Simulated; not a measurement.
**As_F in LiF (Fm-3m), charge +1**

One charge state (+1) of a substitutional impurity in LiF (Fm-3m), run in a cell of 54 host atoms with 1 F taken out and 1 As put in.

Main program and level: unnamed code; plane-wave PAW DFT, PBEsol; relaxation and single points of a defect supercell at fixed charge in a uniform background.

## Step 1: Starting point

The cell holds 54 atoms: 27 Li, 26 F and 1 As. Cell: a = 8.499 Å, b = 8.499 Å, c = 8.499 Å, α = 60.0°, β = 60.0°, γ = 60.0°. It derives from LiF (space group Fm-3m). Nearest the centre at fractional (0.500, 0.500, 0.500): As28 at 0.00 Å, Li29 at 2.00 Å, Li35 at 2.00 Å, Li51 at 2.00 Å, Li47 at 2.00 Å, Li45 at 2.00 Å, Li33 at 2.00 Å, F12 at 2.83 Å. The cell carries charge +1.

As a file:

```xyz
54
Lattice="0.0000 6.0099 6.0099 6.0099 0.0000 6.0099 6.0099 6.0099 0.0000" Properties=species:S:1:pos:R:3 pbc="T T T"
Li    0.0000    0.0000    0.0000
F     2.0033    2.0033    2.0033
Li    2.0033    2.0033    0.0000
F     4.0066    4.0066    2.0033
Li    4.0066    4.0066    0.0000
F     6.0099    6.0099    2.0033
Li    2.0033    0.0000    2.0033
F     4.0066    2.0033    4.0066
Li    4.0066    2.0033    2.0033
F     6.0099    4.0066    4.0066
Li    6.0099    4.0066    2.0033
F     8.0132    6.0099    4.0066
Li    4.0066    0.0000    4.0066
F     6.0099    2.0033    6.0099
Li    6.0099    2.0033    4.0066
F     8.0132    4.0066    6.0099
Li    8.0132    4.0066    4.0066
F    10.0165    6.0099    6.0099
Li    0.0000    2.0033    2.0033
F     2.0033    4.0066    4.0066
Li    2.0033    4.0066    2.0033
F     4.0066    6.0099    4.0066
Li    4.0066    6.0099    2.0033
F     6.0099    8.0132    4.0066
Li    2.0033    2.0033    4.0066
F     4.0066    4.0066    6.0099
Li    4.0066    4.0066    4.0066
As    6.0099    6.0099    6.0099
Li    6.0099    6.0099    4.0066
F     8.0132    8.0132    6.0099
Li    4.0066    2.0033    6.0099
F     6.0099    4.0066    8.0132
Li    6.0099    4.0066    6.0099
F     8.0132    6.0099    8.0132
Li    8.0132    6.0099    6.0099
F    10.0165    8.0132    8.0132
Li    0.0000    4.0066    4.0066
F     2.0033    6.0099    6.0099
Li    2.0033    6.0099    4.0066
F     4.0066    8.0132    6.0099
Li    4.0066    8.0132    4.0066
F     6.0099   10.0165    6.0099
Li    2.0033    4.0066    6.0099
F     4.0066    6.0099    8.0132
Li    4.0066    6.0099    6.0099
F     6.0099    8.0132    8.0132
Li    6.0099    8.0132    6.0099
F     8.0132   10.0165    8.0132
Li    4.0066    4.0066    8.0132
F     6.0099    6.0099   10.0165
Li    6.0099    6.0099    8.0132
F     8.0132    8.0132   10.0165
Li    8.0132    8.0132    8.0132
F    10.0165   10.0165   10.0165
```

Screening for the image-charge correction: ε∞ = 2.09, ε0 = 9.46, from a response run on this crystal (DFPT, PBEsol) at that run's own cell.

The cell's shortest repeat is 8.5 Å.

The run is spin-polarised, with the moment locked to 3 μB.

## Step 2: Geometry, PBEsol

Random displacements of about 0.05 Å break the site symmetry at the start, so that the relaxation can reach a distorted minimum if there is one. Forces are taken at one point at (¼, ¼, ¼). The cell holds 1 electron fewer than the neutral one, with a uniform background that keeps it neutral on the whole. The moment is locked at 3 μB to get this spin state; other moments, where tried, are runs of their own.

qp1_M3.relax/input.yaml

```yaml
crystal:
  lattice:
    - [0.0, 2.00329385, 2.00329385]
    - [2.00329385, 0.0, 2.00329385]
    - [2.00329385, 2.00329385, 0.0]
  atoms:
    - { symbol: Li, position: [0.0, 0.0, 0.0] }
    - { symbol: F, position: [0.5, 0.5, 0.5] }
  supercell: [3, 3, 3]
  defects: [{ substitution: { at: 27, symbol: As } }]
total_charge: 1
basis:
  ecutwfc: 420
  xc_grid: 2
hamiltonian:
  xc: pbesol
  pseudopotentials: { kind: paw, paw: { folder: soft_1 }, xc_functional: pbe }
kpoints:
  mp_grid: { grid: [1, 1, 1], shift: [0.25, 0.25, 0.25] }
magnetization:
  spin_polarized: true
  initial_magnetization: 3
  spin_locking: { lock_magnetization: hard }
scf:
  occupations: { method: fixed }
  max_iter: 60
output:
  forces: true
  charged_corrections: { epsilon: 2.09, static_epsilon: 9.46 }
relax:
  f_tol: 0.02
  max_steps: 80
  random_displacement: { amplitude: 0.05, seed: 4800 }
checkpoint:
  write: "../qp1_M3.relax.run"
  compress: false
  write_wavefunctions: true
  write_every: 100000
```

Run with:

```bash
$ dft run input.yaml --threads 4 --pin off --max-ram 7536MiB --backend cpu --events-out ev --progress --plain --runs-dir out
```

Numbers of over 12 decimals in the logs are rounded to 6 here.

Log:

```text
[... repeated set-up lines and file paths are left out, and long positions are rounded to six places ...]
Engine: dft, aarch64-unknown-linux-gnu
Pseudopotentials: kind: paw
Pseudopotential: Li, paw, valence charge 3, recommended cutoff 420 eV (normal), soft_1/Li.paw
Pseudopotential: F, paw, valence charge 7, recommended cutoff 420 eV (normal), soft_1/F.paw
Pseudopotential: As, paw, valence charge 15, recommended cutoff 420 eV (normal), soft_1/As.paw
Functional definition: PBEsol
  exchange = pbesol_x
  correlation = pbesol_c
Crystal: 54 atoms, lattice volume = 434.138 Å³
Basis set: ecut = 420 eV, 8441 PW (Γ), exchange–correlation on 120×120×120 points (8 copies of the dense FFT grid, shifted against one another)
Bands: 194, of which v1, the nominal top of the filled ones, is band 139 counted from 1 (138 counted from 0)
Symmetry: 1 space group operations
k-points: 1
Non-local potential: Li, projectors of the file, l = 0: 3, l = 1: 2, l = 2: 1
Non-local potential: F, projectors of the file, l = 0: 2, l = 1: 2, l = 2: 1
Non-local potential: As, projectors of the file, l = 0: 2, l = 1: 2, l = 2: 3, l = 3: 1
PAW form: soft (Blöchl's): semilocal exchange-correlation on the pseudo side does not see the compensation charge
PAW frozen core: F, regenerated for the run's functional, and the local potential with it (the file was generated under x = pbe(κ = 0.804, μ = 0.219515), c = pbe(β = 0.066725))
PAW frozen core: As, regenerated for the run's functional, and the local potential with it (the file was generated under x = pbe(κ = 0.804, μ = 0.219515), c = pbe(β = 0.066725))
PAW one-centre angular grid: Li, 110 points (default); XC on 64 Gauss nodes
PAW one-centre angular grid: F, 110 points (default); XC on 64 Gauss nodes
PAW one-centre angular grid: As, 590 points (default); XC on 64 Gauss nodes
Initial density: superposition of atomic densities (chi_scale 0.1, normalization cell, long waves kept (reshape's long-wave potential 0.94 eV rms))
Starting moments: Σ|m| = 3 μB on 54 of 54 sites
Initial wavefunctions: pseudopotential atomic-orbital guess
Functional: x = pbesol(κ = 0.804, μ = 0.123457), c = pbesol(β = 0.046)
SCF iter   1: F=—  HF=-31202.544550 eV  |F-HF|=—  |Δ(HF+E_count)|=         —  Δρ=6.61e-2 (↑4.44e-2 ↓6.61e-2)  dr2=1.08e2  dr2_m=1.34e0  M=3.000 μB ∫|m|=3.058 μB  β_m=0.30  ethr=3.10e-3  ⟨swp⟩=5.0  Hψ=1332  notcnv=0  defer=102
preconditioner: auto → Resta (q_TF=auto, 2.531 Å⁻¹)  ε∞=3.0  [insulator: Δε(μ)=0.093 eV  Ē_g=18.476 eV  n_scr=112 (ndim 8)  ℏωp=26.0 eV  f_vac=0.000  ε∞_Penn≈3.0]
spin=Collinear: Resta preconditioning applied to the charge; magnetization (m = ρ↑ − ρ↓) channel mixes plain (no charge-response kernel on spin).
SCF iter   2: F=—  HF=-31183.147763 eV  |F-HF|=—  |Δ(HF+E_count)|=    1.94e1  Δρ=4.01e-2 (↑2.81e-2 ↓4.01e-2)  dr2=2.19e1  dr2_m=9.02e-1  M=3.000 μB ∫|m|=3.130 μB  β_m=0.37  ethr=3.10e-3  ⟨swp⟩=3.5  Hψ=687  notcnv=0  defer=104
SCF iter   3: F=—  HF=-31181.253187 eV  |F-HF|=—  |Δ(HF+E_count)|=    1.89e0  Δρ=2.21e-2 (↑1.86e-2 ↓2.21e-2)  dr2=2.84e0  dr2_m=4.70e-1  M=3.000 μB ∫|m|=3.176 μB  β_m=0.41  ethr=3.10e-3  ⟨swp⟩=2.5  Hψ=581  notcnv=0  defer=106
SCF iter   4: F=—  HF=-31181.612834 eV  |F-HF|=—  |Δ(HF+E_count)|=   3.60e-1  Δρ=1.25e-2 (↑9.83e-3 ↓1.25e-2)  dr2=8.56e-1  dr2_m=1.69e-1  M=3.000 μB ∫|m|=3.153 μB  β_m=0.60  ethr=1.02e-3  ⟨swp⟩=2.0  Hψ=634  notcnv=0  defer=104
SCF iter   5: F=—  HF=-31181.985301 eV  |F-HF|=—  |Δ(HF+E_count)|=   3.72e-1  Δρ=2.75e-3 (↑1.61e-3 ↓2.75e-3)  dr2=5.71e-2  dr2_m=5.80e-3  M=3.000 μB ∫|m|=3.113 μB  β_m=0.66  ethr=3.09e-4  ⟨swp⟩=3.0  Hψ=522  notcnv=0  defer=107
SCF iter   6: F=—  HF=-31182.005572 eV  |F-HF|=—  |Δ(HF+E_count)|=   2.03e-2  Δρ=7.86e-4 (↑7.86e-4 ↓7.30e-4)  dr2=8.02e-3  dr2_m=1.93e-4  M=3.000 μB ∫|m|=3.095 μB  β_m=0.67  ethr=2.06e-5  ⟨swp⟩=3.0  Hψ=519  notcnv=0  defer=107
SCF iter   7: F=—  HF=-31182.006822 eV  |F-HF|=—  |Δ(HF+E_count)|=   1.25e-3  Δρ=3.44e-4 (↑2.73e-4 ↓3.44e-4)  dr2=1.35e-3  dr2_m=4.46e-5  M=3.000 μB ∫|m|=3.089 μB  β_m=0.69  ethr=2.90e-6  ⟨swp⟩=2.0  Hψ=586  notcnv=0  defer=107
SCF iter   8: F=—  HF=-31182.006981 eV  |F-HF|=—  |Δ(HF+E_count)|=   1.59e-4  Δρ=2.05e-4 (↑7.74e-5 ↓2.05e-4)  dr2=2.29e-4  dr2_m=3.84e-5  M=3.000 μB ∫|m|=3.087 μB  β_m=0.79  ethr=4.86e-7  ⟨swp⟩=2.5  Hψ=545  notcnv=0  defer=107
SCF iter   9: F=—  HF=-31182.006985 eV  |F-HF|=—  |Δ(HF+E_count)|=   3.95e-6  Δρ=1.02e-4 (↑2.40e-5 ↓1.02e-4)  dr2=5.62e-5  dr2_m=1.01e-5  M=3.000 μB ∫|m|=3.087 μB  β_m=0.70  ethr=8.28e-8  ⟨swp⟩=2.0  Hψ=452  notcnv=0  defer=107
SCF iter  10: F=—  HF=-31182.006968 eV  |F-HF|=—  |Δ(HF+E_count)|=   1.69e-5  Δρ=2.37e-5 (↑2.37e-5 ↓2.21e-5)  dr2=6.35e-6  dr2_m=3.28e-7  M=3.000 μB ∫|m|=3.087 μB  β_m=0.65  ethr=3.61e-9  ⟨swp⟩=2.0  Hψ=1048  notcnv=0
SCF iter  11: F=-31182.006967 eV  HF=-31182.006967 eV  |F-HF|=4.55e-7  |Δ(HF+E_count)|=   1.17e-6  Δρ=8.15e-6 (↑7.98e-6 ↓8.15e-6)  dr2=1.15e-6  dr2_m=9.40e-8  M=3.000 μB ∫|m|=3.087 μB  ethr=2.29e-9  ⟨swp⟩=3.0  Hψ=881  notcnv=0
SCF 1 converged in 11 iterations: F = -31182.006967 eV  dr2 = 1.15e-6
  greatest PAW one-centre occupation: 1.000 electrons in one spin orbital (limit 2), on the Li atom at site 28 (counted from 0), in its partial waves of l = 0
relax step   1: F+E_penalty+E_count = -31182.00696652 eV  Δ(F+E_penalty+E_count) = +0.000e0 eV  max|allowed force component| = 5.322e0 eV/Å  Δτ_max = 0.0000 Å  (11 SCF iters, dr2 threshold 1.00e-5 eV, accepted)
[... the SCF cycles and remarks between the steps are left out from here to the last step ...]
relax step   2: F+E_penalty+E_count = -31185.20052358 eV  Δ(F+E_penalty+E_count) = -3.194e0 eV  max|allowed force component| = 2.876e0 eV/Å  Δτ_max = 0.1566 Å  (6 SCF iters, dr2 threshold 1.00e-4 eV, accepted)
relax step   3: F+E_penalty+E_count = -31186.86275508 eV  Δ(F+E_penalty+E_count) = -1.662e0 eV  max|allowed force component| = 6.094e-1 eV/Å  Δτ_max = 0.2000 Å  (6 SCF iters, dr2 threshold 1.00e-4 eV, accepted)
relax step   4: F+E_penalty+E_count = -31186.96822771 eV  Δ(F+E_penalty+E_count) = -1.055e-1 eV  max|allowed force component| = 1.042e-1 eV/Å  Δτ_max = 0.0611 Å  (5 SCF iters, dr2 threshold 2.32e-5 eV, accepted)
relax step   5: F+E_penalty+E_count = -31186.97193527 eV  Δ(F+E_penalty+E_count) = -3.708e-3 eV  max|allowed force component| = 8.524e-3 eV/Å  Δτ_max = 0.0150 Å  (5 SCF iters, dr2 threshold 6.79e-7 eV, accepted)
iter 1 solved again at ethr=1.83e-10 eV; its pass at ethr=3.10e-3 eV (dr2=5.08e-7 eV) is discarded
SCF iter   1: F=—  HF=-31186.971935 eV  |F-HF|=—  |Δ(HF+E_count)|=         —  Δρ=6.39e-6 (↑5.84e-6 ↓6.39e-6)  dr2=5.10e-7  dr2_m=3.30e-9  M=3.000 μB ∫|m|=3.074 μB  β_m=0.30  ethr=1.83e-10  ⟨swp⟩=1.0  Hψ=910  notcnv=0  defer=99
SCF iter   2: F=—  HF=-31186.971935 eV  |F-HF|=—  |Δ(HF+E_count)|=   5.16e-8  Δρ=4.25e-6 (↑3.95e-6 ↓4.25e-6)  dr2=2.64e-7  dr2_m=1.59e-9  M=3.000 μB ∫|m|=3.074 μB  β_m=0.60  ethr=1.83e-10  ⟨swp⟩=1.0  Hψ=289  notcnv=0  defer=99
SCF iter   3: F=-31186.971935 eV  HF=-31186.971935 eV  |F-HF|=2.80e-10  |Δ(HF+E_count)|=   1.14e-7  Δρ=1.41e-6 (↑1.35e-6 ↓1.41e-6)  dr2=3.65e-8  dr2_m=1.37e-10  M=3.000 μB ∫|m|=3.074 μB  ethr=3.61e-11  ⟨swp⟩=2.0  Hψ=1044  notcnv=0
SCF 6 converged in 3 iterations: F = -31186.971935 eV  dr2 = 3.65e-8
relax step   6: F+E_penalty+E_count = -31186.97193541 eV  Δ(F+E_penalty+E_count) = -1.317e-7 eV  max|allowed force component| = 8.558e-3 eV/Å  Δτ_max = 0.0000 Å  (3 SCF iters, accepted)
NSCF: frozen V_eff on 1 k-points
the band table was solved once a step of the walk had ended and its energy, with any forces and stress, was formed, with the checks that follow a solve (1853 applications of the Hamiltonian). They found nothing against the state; [...]
SCF converged after 3 iterations
Magnetization: 3.0000 μB (140.0000 up, 137.0000 down)
Absolute magnetization: 3.0606 μB (∫|ρ↑−ρ↓|, with the PAW one-centre terms)
Spin contamination: 0.0019 ħ² per cell (⟨S²⟩ above its minimum at these occupations)
Per-site moments (μB) at R_I (Å): [(4.522822639325718e-5, 0.795757), (-0.00020108, 0.823589), (0.000114977, 0.817477), [... 51 left out ...]
Free energy (F): -31186.971935 eV
Harris-Foulkes:  -31186.971935 eV  (|F-HF|=2.80e-10)
Internal energy: -31186.971935 eV  (E = F + TS)
E sigma→0 (E₀):  -31186.971935 eV
Fermi energy:    4.410398 (↑ 4.410398, ↓ 1.427000) eV
--- Per-component energies (eV) ---
  E_band       = -3283.876878
  E_kinetic    = 5725.594996
  E_local      = -18661.995294  (includes V_loc(G=0)·N_el)
  E_nonlocal   = 1361.009020
  E_hartree    = 6853.854947
  E_xc         = -2307.572175
  E_vxc        = -2964.480816  (∫ρ·V_xc dr)
  E_paw        = -7736.206947  (= ΣΔE_a)
  E_vpaw       = -2451.735364  (= ΣTr[D̂ρ^β])
  E_aug_tail   = 0.025932  (compensation charges beyond the density's cutoff)
  E_ewald      = -16423.752354
  E_core_change = 2.069939  (= ΣΔE_core)
  E_smearing   = -0.000000  (= −TS)
  E_closure    = -0.000000  (closes the sum)
  E_deformation_potential = 16.325937  (in the stress; not in F)
  Σ components = -31186.971935   (vs F -31186.971935, Δ=0.00e0)
--- Forces (eV/Å), atoms counted from 1 ---
  atom   1  Li     0.00014914     0.00033750    -0.00032717
  atom   2  F      0.00005047     0.00098459    -0.00043174
  [... 7 atoms left out ...]
  atom  10  F      0.00113217     0.00226547     0.00171766
  [... 13 atoms left out ...]
  atom  24  F     -0.00003661     0.00039483     0.00069839
  [... 3 atoms left out ...]
  atom  28  As    -0.00000790     0.00067247     0.00120209
  atom  29  Li     0.00397577    -0.00094412    -0.00635515
  [... 2 atoms left out ...]
  atom  32  F     -0.00020803     0.00006814     0.00023213
  atom  33  Li     0.00283263    -0.00485203    -0.00070689
  [... 1 atom left out ...]
  atom  35  Li     0.00470591    -0.00147502    -0.00559950
  [... 9 atoms left out ...]
  atom  45  Li    -0.00587226     0.00136750     0.00464170
  [... 1 atom left out ...]
  atom  47  Li    -0.00316532     0.00466111     0.00144216
  [... 3 atoms left out ...]
  atom  51  Li    -0.00468536     0.00208941     0.00495218
  [... 3 atoms left out ...]
  max |Σ_I F_I| component: 3.80e-5 eV/Å
--- Charged-cell corrections in eV (Makov–Payne, q = +1.000 e, ε = 9.460) ---
  F (periodic)     = -31186.971935  (uncorrected; the corrections below are reported, never added to it)
  E_corr1          = +0.290309  (monopole, q²α_M/2εL)
  F Makov-Payne    = -31186.681626  (F + E_corr1; no measured alignment; for a localised charge, not one spread in a band: unchecked)
  no potential alignment in this run, which stands beside a crystal: run the host's input off dft write-host-input, and read the two finished runs by dft place-levels (neither reads a slab, a wire or a sheet, whose cell leaves a vacuum)
--- Band table (eV) ---
  k-point 0 ↑: bands = ["-38.8804", "-38.8738", "-38.8725", "-38.8722", [... 186 left out ...] "18.8719", "18.9556", "19.0328", "19.0344"]
  k-point 0 ↓: bands = ["-38.8529", "-38.8464", "-38.8451", "-38.8448", [... 186 left out ...] "18.8905", "19.0728", "19.0934", "19.0950"]
--- Relaxed structure (6 steps of the walk, 6 accepted, 0 SCFs on fresh bases) ---
  F+E_penalty+E_count = -31186.97193541 eV   max|allowed force component| = 8.558e-3 eV/Å
  atoms:
    - { symbol: Li, position: [6.821325923189741e-5, -0.000226, -0.000484] }
    - { symbol: F, position: [0.166290, 0.165927, 0.165651] }
    [... 7 atoms left out ...]
    - { symbol: F, position: [0.164023, 0.499690, 0.499422] }
    [... 13 atoms left out ...]
    - { symbol: F, position: [0.500050, 0.163491, 0.835848] }
    [... 3 atoms left out ...]
    - { symbol: As, position: [0.500038, 0.499751, 0.499547] }
    - { symbol: Li, position: [0.305332, 0.304885, 0.693868] }
    [... 2 atoms left out ...]
    - { symbol: F, position: [0.500063, 0.836071, 0.163258] }
    - { symbol: Li, position: [0.305387, 0.693968, 0.304582] }
    [... 1 atom left out ...]
    - { symbol: Li, position: [0.306000, 0.694832, 0.694090] }
    [... 9 atoms left out ...]
    - { symbol: Li, position: [0.694340, 0.304803, 0.304886] }
    [... 1 atom left out ...]
    - { symbol: Li, position: [0.694725, 0.305671, 0.694512] }
    [... 3 atoms left out ...]
    - { symbol: Li, position: [0.694738, 0.694698, 0.305329] }
    [... 3 atoms left out ...]
```

It took 35 s on 4 threads of Arm Neoverse V2, shared host; peak memory 1.3 GiB.

Step by step:

```csv
step,energy less that of the first step (eV),largest force component (eV/Å)
1,0.0000,5.3224
2,-3.1936,2.8759
3,-4.8558,0.6094
4,-4.9613,0.1042
5,-4.9650,0.0085
6,-4.9650,0.0086
```

The atoms that moved most (Å, from the sites as typed, ahead of the random displacement, the mean shift of all atoms taken out):

```csv
atom,dx,dy,dz,length
Li33,-0.005,-0.338,-0.003,0.339
Li29,-0.003,-0.003,-0.338,0.339
Li45,-0.338,-0.002,-0.004,0.338
Li47,0.005,0.338,0.003,0.338
Li35,0.338,0.003,0.006,0.338
Li51,0.004,0.003,0.338,0.338
F6,0.000,0.000,-0.074,0.074
F38,-0.074,0.000,0.000,0.074
```

The largest force component ends at 0.0086 eV/Å, within the tolerance of 0.02 eV/Å. The energy fell by 4.96 eV, counted from the randomly displaced start.

Neighbours of As28 at the end:

```csv
atom,distance (Å)
Li29,2.341
Li45,2.342
Li33,2.342
Li35,2.342
Li51,2.342
Li47,2.342
F22,2.856
F26,2.856
F10,2.857
F30,2.857
F34,2.857
F46,2.858
F24,2.858
F32,2.858
F40,2.859
F12,2.859
```

(Part 1 of 2 ends here.)

[Logs are printed without paths, hosts, clocks, repeated set-up lines and the standing remarks that a program may print on its own settings, such as how far it seeks lower states.]

[Hosts, paths, dates, database ids (printed as entryN), source tags and the programs' standing remarks are cut or masked in the printed files.]

[A defect's name tells the site on which it was built; relaxed atoms can leave that site.]

[For some hosts the program warned that the k-mesh of the response run may be too coarse for force constants and the static dielectric constant; such warnings are not shown here.]
